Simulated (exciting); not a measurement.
Two BSE runs for the Cu L₃ edge of LuCuS2, space group P3m1. Run A: exciting, all-electron LAPW+lo, LDA, exchange and screened direct term (singlet BSE), 4×4×2 shifted k points, 33 conduction bands, |G+q| up to 3 bohr⁻¹ (2 in the exchange term), full RPA screening with nempty = 59, Lorentzian half width 0.45 eV. Run B has a fault in its input.

Energy from the Kohn–Sham onset, core level to the lowest empty state found on the meshes used; one zero for both, scaled to A's maximum:

| E (eV) | A | B |
| --- | --- | --- |
| -6.0 | 0.01 | 0.01 |
| -5.5 | 0.02 | 0.01 |
| -5.0 | 0.02 | 0.01 |
| -4.5 | 0.02 | 0.01 |
| -4.0 | 0.03 | 0.02 |
| -3.5 | 0.04 | 0.02 |
| -3.0 | 0.05 | 0.03 |
| -2.5 | 0.06 | 0.04 |
| -2.0 | 0.09 | 0.06 |
| -1.5 | 0.15 | 0.10 |
| -1.0 | 0.30 | 0.22 |
| -0.5 | 0.77 | 0.59 |
| 0.0 | 0.94 | 0.75 |
| 0.5 | 0.72 | 0.55 |
| 1.0 | 0.64 | 0.44 |
| 1.5 | 0.65 | 0.40 |
| 2.0 | 0.56 | 0.30 |
| 2.5 | 0.53 | 0.19 |
| 3.0 | 0.54 | 0.09 |
| 3.5 | 0.56 | 0.05 |
| 4.0 | 0.50 | 0.03 |
| 4.5 | 0.45 | 0.02 |
| 5.0 | 0.51 | 0.02 |
| 5.5 | 0.53 | 0.01 |
| 6.0 | 0.52 | 0.01 |
| 6.5 | 0.47 | 0.01 |
| 7.0 | 0.44 | 0.01 |
| 7.5 | 0.42 | 0.01 |
| 8.0 | 0.44 | 0.01 |
| 8.5 | 0.39 | 0.00 |
| 9.0 | 0.36 | 0.00 |
| 9.5 | 0.33 | 0.00 |
| 10.0 | 0.35 | 0.00 |
| 10.5 | 0.37 | 0.00 |
| 11.0 | 0.41 | 0.00 |
| 11.5 | 0.37 | 0.00 |
| 12.0 | 0.31 | 0.00 |
| 12.5 | 0.28 | 0.00 |
| 13.0 | 0.33 | 0.00 |
| 13.5 | 0.35 | 0.00 |
| 14.0 | 0.37 | 0.00 |
| 14.5 | 0.37 | 0.00 |
| 15.0 | 0.37 | 0.00 |
| 15.5 | 0.33 | 0.00 |
| 16.0 | 0.35 | 0.00 |
| 16.5 | 0.35 | 0.00 |
| 17.0 | 0.37 | 0.00 |
| 17.5 | 0.39 | 0.00 |
| 18.0 | 0.35 | 0.00 |
| 18.5 | 0.38 | 0.00 |
| 19.0 | 0.40 | 0.00 |
| 19.5 | 0.37 | 0.00 |
| 20.0 | 0.32 | 0.00 |

Question: What most likely went wrong in run B?

Far too few conduction bands in the BSE (conduction bands from 33 to 3). Against run A the r.m.s. difference is 79 %. The highest maximum lies at -0.2 eV (0.79), against -0.2 eV (1.00). Transitions to the missing bands are absent and can't mix into the lines that are left. Other settings could leave a like mark; this is the change that was made.

Wall times in the study that this comes from, which may hold more runs than are used here (exciting, LDA, LAPW, LuCuS2, 4 atoms), all on 2 MPI ranks of Intel Xeon Platinum 8488C (Sapphire Rapids), shared host:

| run | k-mesh | empty bands | runs | wall time |
| --- | --- | --- | --- | --- |
| SCF | 5×5×2 | – | 2 | 52 to 58 s each |
| core-level BSE | 4×4×2 | 33 | 1 | 18 min |
| core-level BSE, from stored matrix elements (altered settings) | 4×4×2 | 3 | 1 | 2.7 min |

Each time is that of one step. Some steps read the files of earlier runs, which need not all be listed here.

[Hosts, paths, dates, database ids (printed as entryN), source tags and the programs' standing remarks are cut or masked in the printed files.]
